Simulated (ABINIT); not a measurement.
**BN (scaled on purpose to 1.04 of the tabulated volume): electron–phonon self-energy of the band edges in ABINIT**

Aim: the zero-point and thermal shift of the gap of BN (scaled on purpose to 1.04 of the tabulated volume) in non-adiabatic Allen–Heine–Cardona theory.

Program: ABINIT 10.8.3. Level of theory: DFT LDA, scalar-relativistic, plane waves, PseudoDojo norm-conserving pseudopotentials. Results are calculated unless marked as measured.

**1. The starting structure**

It takes space group F-43m (No. 216, cubic). Conventional cell: a = 3.674 Å, b = 3.674 Å, c = 3.674 Å, α = 90.00°, β = 90.00°, γ = 90.00°. B has 4 N at 1.59 Å nearest. Nearest to N lie 4 B at 1.59 Å. Farther neighbours and most contacts between anions are not listed.

**2. Ground state**

The ground state, with its potential written out for the Sternheimer part of the self-energy.

File gs.abi:

```
# ground state
tolvrs 1.0d-16
prtden 1
prtwf 1

# basis, mesh and filling
ecut 42.0
ngkpt 8 8 8
nshiftk 1
shiftk 0.0 0.0 0.0
istwfk *1
occopt 1
nband 4
nstep 100
diemac 9.0
prtebands 0
prtgsr 0

# cell and atoms
acell 3*1.0 Angstrom
rprim 
    -1.836859012 0.0 1.836859012
    0.0 1.836859012 1.836859012
    -1.836859012 1.836859012 0.0
ntypat 2
znucl 5 7
natom 2
typat 1 2
xred 
    0.0 0.0 0.0
    0.75 0.75 0.75
pp_dirpath "./pseudo"
pseudos "B.upf, N.upf"

prtpot 1
```

Launch:

```console
$ OMP_NUM_THREADS=1 mpirun -n 5 abinit gs.abi > gs.log
```

Numbers of over 12 decimals in the logs are rounded to 6 here.

Log:

```text
- input  file    -> gs.abi
- output file    -> gs.abo
- root for input  files -> gsi
- root for output files -> gso

 Symmetries : space group F-4 3 m (#216); Bravais cF (face-center cubic)
================================================================================
 Values of the parameters that define the memory need of the present run
     intxc =       0    ionmov =       0      iscf =       7    lmnmax =       4
     lnmax =       4     mgfft =      30  mpssoang =       2    mqgrid =    3001
[...]
0.04688    0.09375    0.04688    0.02344    0.01172
           xangst      0.0000000000E+00  0.0000000000E+00  0.0000000000E+00
[...]
xcart      0.0000000000E+00  0.0000000000E+00  0.0000000000E+00
                      -5.2067406969E+00  5.2067406969E+00  5.2067406969E+00
             xred      0.0000000000E+00  0.0000000000E+00  0.0000000000E+00
                       7.5000000000E-01  7.5000000000E-01  7.5000000000E-01
            znucl        5.00000    7.00000

================================================================================
[key lines of the parts left out:]
pressure_GPa:  -2.6560E+01
```

The job ended after 4.2 s (5 MPI ranks of Intel Xeon at 2.80GHz (Skylake/Cascade Lake), shared host; peak memory 0.07 GiB; 20 s of CPU time).

This step gave:

```yaml
free_energy: -365.2565 eV
volume_per_atom: 6.198 Å³
pressure: -26.56 GPa
```

The run ends at a pressure of -26.56 GPa.

**3. Linear response on the coarse mesh**

Phonons and first-order potentials on the 4×4×4 mesh, with the field response for the long-range dipole terms.

File dfpt.abi:

```
ndtset 9

# common to the responses
getwfk_filepath "gso_WFK"
nqpt 1
kptopt 3
rfphon 1
rfatpol 1 2
rfdir 1 1 1
tolvrs 1.0d-08
prtpot 1
prtwf 0
prepgkk 0

# d/dk
qpt1 0.0 0.0 0.0
kptopt1 2
rfphon1 0
rfelfd1 2
iscf1 -3
tolvrs1 0.0
tolwfr1 1.0d-18
prtwf1 1
prtpot1 0

# zone centre: displacements and field
qpt2 0.0 0.0 0.0
kptopt2 2
rfelfd2 3
getddk2 1

# the other wavevectors
qpt3 0.25 0.0 0.0
qpt4 0.5 0.0 0.0
qpt5 0.25 0.25 0.0
qpt6 0.5 0.25 0.0
qpt7 -0.25 0.25 0.0
qpt8 0.5 0.5 0.0
qpt9 -0.25 0.5 0.25
getwfq_filepath3 "gso_WFK"
getwfq_filepath4 "gso_WFK"
getwfq_filepath5 "gso_WFK"
getwfq_filepath6 "gso_WFK"
getwfq_filepath7 "gso_WFK"
getwfq_filepath8 "gso_WFK"
getwfq_filepath9 "gso_WFK"

# basis, mesh and filling
ecut 42.0
ngkpt 8 8 8
nshiftk 1
shiftk 0.0 0.0 0.0
istwfk *1
occopt 1
nband 4
nstep 100
diemac 9.0
prtebands 0
prtgsr 0

# cell and atoms
acell 3*1.0 Angstrom
rprim 
    -1.836859012 0.0 1.836859012
    0.0 1.836859012 1.836859012
    -1.836859012 1.836859012 0.0
ntypat 2
znucl 5 7
natom 2
typat 1 2
xred 
    0.0 0.0 0.0
    0.75 0.75 0.75
pp_dirpath "./pseudo"
pseudos "B.upf, N.upf"
```

Launch:

```console
$ OMP_NUM_THREADS=1 mpirun -n 5 abinit dfpt.abi > dfpt.log
```

Log:

```text
- input  file    -> dfpt.abi
- output file    -> dfpt.abo
- root for input  files -> dfpti
- root for output files -> dfpto

 DATASET    1 : space group F-4 3 m (#216); Bravais cF (face-center cubic)
================================================================================
 Values of the parameters that define the memory need for DATASET  1 (RF).
     intxc =       0      iscf =      -3    lmnmax =       4     lnmax =       4
     mgfft =      30  mpssoang =       2    mqgrid =    3001     natom =       2
[...]
[...]
                       outvars : Printing only first  50 k-points.
           xangst      0.0000000000E+00  0.0000000000E+00  0.0000000000E+00
[...]
xcart      0.0000000000E+00  0.0000000000E+00  0.0000000000E+00
                      -5.2067406969E+00  5.2067406969E+00  5.2067406969E+00
             xred      0.0000000000E+00  0.0000000000E+00  0.0000000000E+00
                       7.5000000000E-01  7.5000000000E-01  7.5000000000E-01
            znucl        5.00000    7.00000

================================================================================
```

Run time: 11 min. Hardware: 5 MPI ranks; peak memory 0.11 GiB; 56 min of CPU time.

ε∞:

```
4.60 0.00 0.00
0.00 4.60 0.00
0.00 0.00 4.60
```

The ε∞ is isotropic, 4.60.

**4. Bands for the sum, k-mesh 4×4×4**

The sum over wavevectors needs wavefunctions at k + q, with a few empty bands.

File nscf4_14.abi:

```
# bands on the mesh of the sum
iscf -2
getden_filepath "gso_DEN"
tolwfr 1.0d-16
nbdbuf 4
prtwf 1

# basis, mesh and filling
ecut 42.0
ngkpt 4 4 4
nshiftk 1
shiftk 0.0 0.0 0.0
istwfk *1
occopt 1
nband 18
nstep 100
diemac 9.0
prtebands 0
prtgsr 0

# cell and atoms
acell 3*1.0 Angstrom
rprim 
    -1.836859012 0.0 1.836859012
    0.0 1.836859012 1.836859012
    -1.836859012 1.836859012 0.0
ntypat 2
znucl 5 7
natom 2
typat 1 2
xred 
    0.0 0.0 0.0
    0.75 0.75 0.75
pp_dirpath "./pseudo"
pseudos "B.upf, N.upf"
```

Launch:

```console
$ OMP_NUM_THREADS=1 mpirun -n 5 abinit nscf4_14.abi > nscf4_14.log
```

Log:

```text
- input  file    -> nscf4_14.abi
- output file    -> nscf4_14.abo
- root for input  files -> nscf4_14i
- root for output files -> nscf4_14o

 Symmetries : space group F-4 3 m (#216); Bravais cF (face-center cubic)
================================================================================
 Values of the parameters that define the memory need of the present run
     intxc =       0    ionmov =       0      iscf =      -2    lmnmax =       4
     lnmax =       4     mgfft =      30  mpssoang =       2    mqgrid =    3001
[...]
typat      1  2
              wtk        0.01563    0.12500    0.06250    0.09375    0.37500    0.18750
                         0.04688    0.09375
           xangst      0.0000000000E+00  0.0000000000E+00  0.0000000000E+00
[...]
xcart      0.0000000000E+00  0.0000000000E+00  0.0000000000E+00
                      -5.2067406969E+00  5.2067406969E+00  5.2067406969E+00
             xred      0.0000000000E+00  0.0000000000E+00  0.0000000000E+00
                       7.5000000000E-01  7.5000000000E-01  7.5000000000E-01
            znucl        5.00000    7.00000

================================================================================
```

Run time: 3.8 s. Hardware: 5 MPI ranks; peak memory 0.07 GiB.

This step gave:

```
gap on the mesh of this run : 4.352 eV
```

**5. Self-energy, k-mesh 4×4×4, fine mesh 4×4×4**

The Fan–Migdal and Debye–Waller terms at the band edges. High empty bands enter by the Sternheimer equation, and the divergence of polar coupling at the zone centre is integrated analytically.

File eph_q4.abi:

```
# electron-phonon self-energy
optdriver 7
eph_task 4
getddb_filepath "merged_DDB"
getdvdb_filepath "merged_DVDB"
getwfk_filepath "nscf4_14o_WFK"
getpot_filepath "gso_POT"
ddb_ngqpt 4 4 4
eph_ngqpt_fine 4 4 4
eph_stern 1
eph_intmeth 1
zcut 0.01 eV
tmesh 0.0 100.0 9
gw_qprange 0
symsigma 1
eph_frohl_ntheta 12
nfreqsp 241
freqspmax 2.4 eV
prtphdos 0
mixprec 1
boxcutmin 1.1
tolwfr 1.0d-14

# basis, mesh and filling
ecut 42.0
ngkpt 4 4 4
nshiftk 1
shiftk 0.0 0.0 0.0
istwfk *1
occopt 1
nband 14
nstep 100
diemac 9.0
prtebands 0
prtgsr 0

# cell and atoms
acell 3*1.0 Angstrom
rprim 
    -1.836859012 0.0 1.836859012
    0.0 1.836859012 1.836859012
    -1.836859012 1.836859012 0.0
ntypat 2
znucl 5 7
natom 2
typat 1 2
xred 
    0.0 0.0 0.0
    0.75 0.75 0.75
pp_dirpath "./pseudo"
pseudos "B.upf, N.upf"
```

File mrgddb.in:

```
merged_DDB
merged
8
dfpto_DS2_DDB
dfpto_DS3_DDB
dfpto_DS4_DDB
dfpto_DS5_DDB
dfpto_DS6_DDB
dfpto_DS7_DDB
dfpto_DS8_DDB
dfpto_DS9_DDB
```

File mrgdv.in:

```
merged_DVDB
merged
28
dfpto_DS2_POT1
dfpto_DS2_POT4
dfpto_DS3_POT1
dfpto_DS3_POT2
dfpto_DS3_POT4
dfpto_DS3_POT5
dfpto_DS4_POT1
dfpto_DS4_POT2
dfpto_DS4_POT4
dfpto_DS4_POT5
dfpto_DS5_POT1
dfpto_DS5_POT4
dfpto_DS6_POT1
dfpto_DS6_POT2
dfpto_DS6_POT3
dfpto_DS6_POT4
dfpto_DS6_POT5
dfpto_DS6_POT6
dfpto_DS7_POT1
dfpto_DS7_POT3
dfpto_DS7_POT4
dfpto_DS7_POT6
dfpto_DS8_POT1
dfpto_DS8_POT4
dfpto_DS9_POT1
dfpto_DS9_POT2
dfpto_DS9_POT4
dfpto_DS9_POT5
```

Launch:

```console
$ OMP_NUM_THREADS=1 mpirun -n 5 abinit eph_q4.abi > eph_q4.log
```

Log:

```text
- input  file    -> eph_q4.abi
- output file    -> eph_q4.abo
- root for input  files -> eph_q4i
- root for output files -> eph_q4o

 Symmetries : space group F-4 3 m (#216); Bravais cF (face-center cubic)
================================================================================
 Values of the parameters that define the memory need of the present run
     intxc =       0    ionmov =       0      iscf =       7    lmnmax =       4
     lnmax =       4     mgfft =      16  mpssoang =       2    mqgrid =    3001
[...]
tolwfr      1.00000000E-14
            tmesh      0.00000000E+00  1.00000000E+02  9.00000000E+00
            typat      1  2
           xangst      0.0000000000E+00  0.0000000000E+00  0.0000000000E+00
[...]
xcart      0.0000000000E+00  0.0000000000E+00  0.0000000000E+00
                      -5.2067406969E+00  5.2067406969E+00  5.2067406969E+00
             xred      0.0000000000E+00  0.0000000000E+00  0.0000000000E+00
                       7.5000000000E-01  7.5000000000E-01  7.5000000000E-01
             zcut      3.67493222E-04 Hartree
            znucl        5.00000    7.00000

================================================================================
```

It took 4.5 s on 5 MPI ranks; peak memory 0.08 GiB.

Bands 1 to 4 are filled; E_QP and Z are left blank where the level sits near a pole and the linearised equation fails. Self energy, by row:

| T (K) | k1 | k2 | k3 | band | E_KS (eV) | E_QP (eV) | E_QP - E_KS (eV) | Re Sigma(E_KS) (eV) | Im Sigma(E_KS) (eV) | Z | Fan-Migdal (eV) | Debye-Waller (eV) |
| --- | --- | --- | --- | --- | --- | --- | --- | --- | --- | --- | --- | --- |
| 0 | 0 | 0 | 0 | 2 | 7.388 | 7.56 | 0.172 | 0.264 | -0.001 | 0.653 | -2.132 | 2.395 |
| 0 | 0 | 0 | 0 | 3 | 7.388 | 7.56 | 0.172 | 0.264 | -0.001 | 0.653 | -2.132 | 2.395 |
| 0 | 0 | 0 | 0 | 4 | 7.388 | 7.56 | 0.172 | 0.264 | -0.001 | 0.653 | -2.132 | 2.395 |
| 0 | 0 | 0 | 0 | 5 | 15.9 | 15.7 | -0.202 | -0.333 | -0.003 | 0.608 | -1.867 | 1.534 |
| 0 | 0 | 0 | 0 | 6 | 15.9 | 15.7 | -0.202 | -0.333 | -0.003 | 0.608 | -1.867 | 1.534 |
| 0 | 0 | 0 | 0 | 7 | 15.9 | 15.7 | -0.202 | -0.333 | -0.003 | 0.608 | -1.867 | 1.534 |
| 300 | 0 | 0 | 0 | 2 | 7.388 | 7.561 | 0.173 | 0.267 | -0.001 | 0.648 | -2.416 | 2.683 |
| 300 | 0 | 0 | 0 | 3 | 7.388 | 7.561 | 0.173 | 0.267 | -0.001 | 0.648 | -2.416 | 2.683 |
| 300 | 0 | 0 | 0 | 4 | 7.388 | 7.561 | 0.173 | 0.267 | -0.001 | 0.648 | -2.416 | 2.683 |
| 300 | 0 | 0 | 0 | 5 | 15.9 | 15.7 | -0.206 | -0.346 | -0.004 | 0.597 | -2.043 | 1.697 |
| 300 | 0 | 0 | 0 | 6 | 15.9 | 15.7 | -0.206 | -0.346 | -0.004 | 0.597 | -2.043 | 1.697 |
| 300 | 0 | 0 | 0 | 7 | 15.9 | 15.7 | -0.206 | -0.346 | -0.004 | 0.597 | -2.043 | 1.697 |
| 600 | 0 | 0 | 0 | 2 | 7.388 | 7.564 | 0.176 | 0.291 | -0.001 | 0.605 | -3.463 | 3.755 |
| 600 | 0 | 0 | 0 | 3 | 7.388 | 7.564 | 0.176 | 0.291 | -0.001 | 0.605 | -3.463 | 3.755 |
| 600 | 0 | 0 | 0 | 4 | 7.388 | 7.564 | 0.176 | 0.291 | -0.001 | 0.605 | -3.463 | 3.755 |
| 600 | 0 | 0 | 0 | 5 | 15.9 | 15.68 | -0.219 | -0.409 | -0.005 | 0.536 | -2.737 | 2.328 |
| 600 | 0 | 0 | 0 | 6 | 15.9 | 15.68 | -0.219 | -0.409 | -0.005 | 0.536 | -2.737 | 2.328 |
| 600 | 0 | 0 | 0 | 7 | 15.9 | 15.68 | -0.219 | -0.409 | -0.005 | 0.536 | -2.737 | 2.328 |
| 0 | 0.5 | 0.5 | 0 | 3 | 2.689 | 2.842 | 0.153 | 0.253 | -0.006 | 0.604 | -1.39 | 1.643 |
| 0 | 0.5 | 0.5 | 0 | 4 | 2.689 | 2.842 | 0.153 | 0.253 | -0.006 | 0.604 | -1.39 | 1.643 |
| 0 | 0.5 | 0.5 | 0 | 5 | 11.74 | 11.52 | -0.22 | -0.365 | -0.007 | 0.604 | -0.729 | 0.364 |
| 300 | 0.5 | 0.5 | 0 | 3 | 2.689 | 2.844 | 0.154 | 0.265 | -0.007 | 0.582 | -1.571 | 1.836 |
| 300 | 0.5 | 0.5 | 0 | 4 | 2.689 | 2.844 | 0.154 | 0.265 | -0.007 | 0.582 | -1.571 | 1.836 |
| 300 | 0.5 | 0.5 | 0 | 5 | 11.74 | 11.52 | -0.222 | -0.369 | -0.007 | 0.601 | -0.772 | 0.403 |
| 600 | 0.5 | 0.5 | 0 | 3 | 2.689 | - | - | 0.321 | -0.01 | - | -2.24 | 2.561 |
| 600 | 0.5 | 0.5 | 0 | 4 | 2.689 | - | - | 0.321 | -0.01 | - | -2.24 | 2.561 |
| 600 | 0.5 | 0.5 | 0 | 5 | 11.74 | 11.51 | -0.227 | -0.402 | -0.008 | 0.566 | -0.955 | 0.553 |

Non-adiabatic Allen-Heine-Cardona theory, fixed cell. Table of shift of the fundamental gap, on the mass shell by temperature:

| temperature (K) | shift of the fundamental gap, on the mass shell (meV) |
| --- | --- |
| 0 | -629 |
| 100 | -629 |
| 200 | -630 |
| 300 | -636 |
| 400 | -649 |
| 500 | -669 |
| 600 | -693 |
| 700 | -720 |
| 800 | -750 |

**6. The electron–phonon self-energy, k-mesh 8×8×8, fine mesh 8×8×8**

A denser mesh for the sum, with the potentials interpolated from the coarse one.

eph_q8.abi, as its differences from eph_q4.abi of step 5:

```diff
@@ -5,6 +5,6 @@
 getdvdb_filepath "merged_DVDB"
-getwfk_filepath "nscf4_14o_WFK"
+getwfk_filepath "nscf8_14o_WFK"
 getpot_filepath "gso_POT"
 ddb_ngqpt 4 4 4
-eph_ngqpt_fine 4 4 4
+eph_ngqpt_fine 8 8 8
 eph_stern 1
@@ -25,3 +25,3 @@
 ecut 42.0
-ngkpt 4 4 4
+ngkpt 8 8 8
 nshiftk 1
```

Launch:

```console
$ OMP_NUM_THREADS=1 mpirun -n 5 abinit eph_q8.abi > eph_q8.log
```

Log:

```text
- input  file    -> eph_q8.abi
- output file    -> eph_q8.abo
- root for input  files -> eph_q8i
- root for output files -> eph_q8o

 Symmetries : space group F-4 3 m (#216); Bravais cF (face-center cubic)
================================================================================
 Values of the parameters that define the memory need of the present run
     intxc =       0    ionmov =       0      iscf =       7    lmnmax =       4
     lnmax =       4     mgfft =      16  mpssoang =       2    mqgrid =    3001
[...]
tolwfr      1.00000000E-14
            tmesh      0.00000000E+00  1.00000000E+02  9.00000000E+00
            typat      1  2
           xangst      0.0000000000E+00  0.0000000000E+00  0.0000000000E+00
[...]
xcart      0.0000000000E+00  0.0000000000E+00  0.0000000000E+00
                      -5.2067406969E+00  5.2067406969E+00  5.2067406969E+00
             xred      0.0000000000E+00  0.0000000000E+00  0.0000000000E+00
                       7.5000000000E-01  7.5000000000E-01  7.5000000000E-01
             zcut      3.67493222E-04 Hartree
            znucl        5.00000    7.00000

================================================================================
```

Run time: 7.8 s. Hardware: 5 MPI ranks; peak memory 0.09 GiB; 37 s of CPU time.

Bands 1 to 4 are filled; E_QP and Z are left blank where the level sits near a pole and the linearised equation fails. Self energy, by row:

| T (K) | k1 | k2 | k3 | band | E_KS (eV) | E_QP (eV) | E_QP - E_KS (eV) | Re Sigma(E_KS) (eV) | Im Sigma(E_KS) (eV) | Z | Fan-Migdal (eV) | Debye-Waller (eV) |
| --- | --- | --- | --- | --- | --- | --- | --- | --- | --- | --- | --- | --- |
| 0 | 0 | 0 | 0 | 2 | 7.388 | 7.568 | 0.18 | 0.214 | -0.001 | 0.839 | -2.252 | 2.466 |
| 0 | 0 | 0 | 0 | 3 | 7.388 | 7.568 | 0.18 | 0.214 | -0.001 | 0.839 | -2.252 | 2.466 |
| 0 | 0 | 0 | 0 | 4 | 7.388 | 7.568 | 0.18 | 0.214 | -0.001 | 0.839 | -2.252 | 2.466 |
| 0 | 0 | 0 | 0 | 5 | 15.9 | - | - | -0.181 | -0.013 | - | -1.754 | 1.573 |
| 0 | 0 | 0 | 0 | 6 | 15.9 | - | - | -0.181 | -0.013 | - | -1.754 | 1.573 |
| 0 | 0 | 0 | 0 | 7 | 15.9 | - | - | -0.181 | -0.013 | - | -1.754 | 1.573 |
| 300 | 0 | 0 | 0 | 2 | 7.388 | 7.57 | 0.182 | 0.219 | -0.001 | 0.833 | -2.632 | 2.851 |
| 300 | 0 | 0 | 0 | 3 | 7.388 | 7.57 | 0.182 | 0.219 | -0.001 | 0.833 | -2.632 | 2.851 |
| 300 | 0 | 0 | 0 | 4 | 7.388 | 7.57 | 0.182 | 0.219 | -0.001 | 0.833 | -2.632 | 2.851 |
| 300 | 0 | 0 | 0 | 5 | 15.9 | - | - | -0.196 | -0.014 | - | -1.985 | 1.789 |
| 300 | 0 | 0 | 0 | 6 | 15.9 | - | - | -0.196 | -0.014 | - | -1.985 | 1.789 |
| 300 | 0 | 0 | 0 | 7 | 15.9 | - | - | -0.196 | -0.014 | - | -1.985 | 1.789 |
| 600 | 0 | 0 | 0 | 2 | 7.388 | 7.586 | 0.198 | 0.25 | -0.002 | 0.793 | -3.825 | 4.075 |
| 600 | 0 | 0 | 0 | 3 | 7.388 | 7.586 | 0.198 | 0.25 | -0.002 | 0.793 | -3.825 | 4.075 |
| 600 | 0 | 0 | 0 | 4 | 7.388 | 7.586 | 0.198 | 0.25 | -0.002 | 0.793 | -3.825 | 4.075 |
| 600 | 0 | 0 | 0 | 5 | 15.9 | - | - | -0.268 | -0.021 | - | -2.773 | 2.505 |
| 600 | 0 | 0 | 0 | 6 | 15.9 | - | - | -0.268 | -0.021 | - | -2.773 | 2.505 |
| 600 | 0 | 0 | 0 | 7 | 15.9 | - | - | -0.268 | -0.021 | - | -2.773 | 2.505 |
| 0 | 0.5 | 0.5 | 0 | 3 | 2.689 | - | - | 0.042 | -0.371 | - | -1.649 | 1.691 |
| 0 | 0.5 | 0.5 | 0 | 4 | 2.689 | - | - | 0.042 | -0.371 | - | -1.649 | 1.691 |
| 0 | 0.5 | 0.5 | 0 | 5 | 11.74 | 11.53 | -0.21 | -0.239 | -0.001 | 0.88 | -0.613 | 0.373 |
| 300 | 0.5 | 0.5 | 0 | 3 | 2.689 | - | - | 0.041 | -0.379 | - | -1.907 | 1.949 |
| 300 | 0.5 | 0.5 | 0 | 4 | 2.689 | - | - | 0.041 | -0.379 | - | -1.907 | 1.949 |
| 300 | 0.5 | 0.5 | 0 | 5 | 11.74 | 11.53 | -0.215 | -0.245 | -0.001 | 0.876 | -0.67 | 0.425 |
| 600 | 0.5 | 0.5 | 0 | 3 | 2.689 | - | - | 0.026 | -0.423 | - | -2.749 | 2.775 |
| 600 | 0.5 | 0.5 | 0 | 4 | 2.689 | - | - | 0.026 | -0.423 | - | -2.749 | 2.775 |
| 600 | 0.5 | 0.5 | 0 | 5 | 11.74 | 11.5 | -0.242 | -0.283 | -0.002 | 0.855 | -0.878 | 0.595 |

Non-adiabatic Allen-Heine-Cardona theory, fixed cell. The shift of the fundamental gap, on the mass shell by temperature:

| temperature (K) | shift of the fundamental gap, on the mass shell (meV) |
| --- | --- |
| 0 | -453 |
| 100 | -453 |
| 200 | -456 |
| 300 | -464 |
| 400 | -481 |
| 500 | -505 |
| 600 | -533 |
| 700 | -567 |
| 800 | -603 |

On the mass shell the zero-point shift moves by +176 meV from the mesh before.

(Part 1 of 2 ends here.)

[Launcher and loader lines and one remark on files are left out of these logs.]

[Logs are printed without paths, hosts, clocks, repeated set-up lines and the standing remarks that a program may print on its own settings, such as how far it seeks lower states.]

[Hosts, paths, dates, database ids (printed as entryN), source tags and the programs' standing remarks are cut or masked in the printed files.]
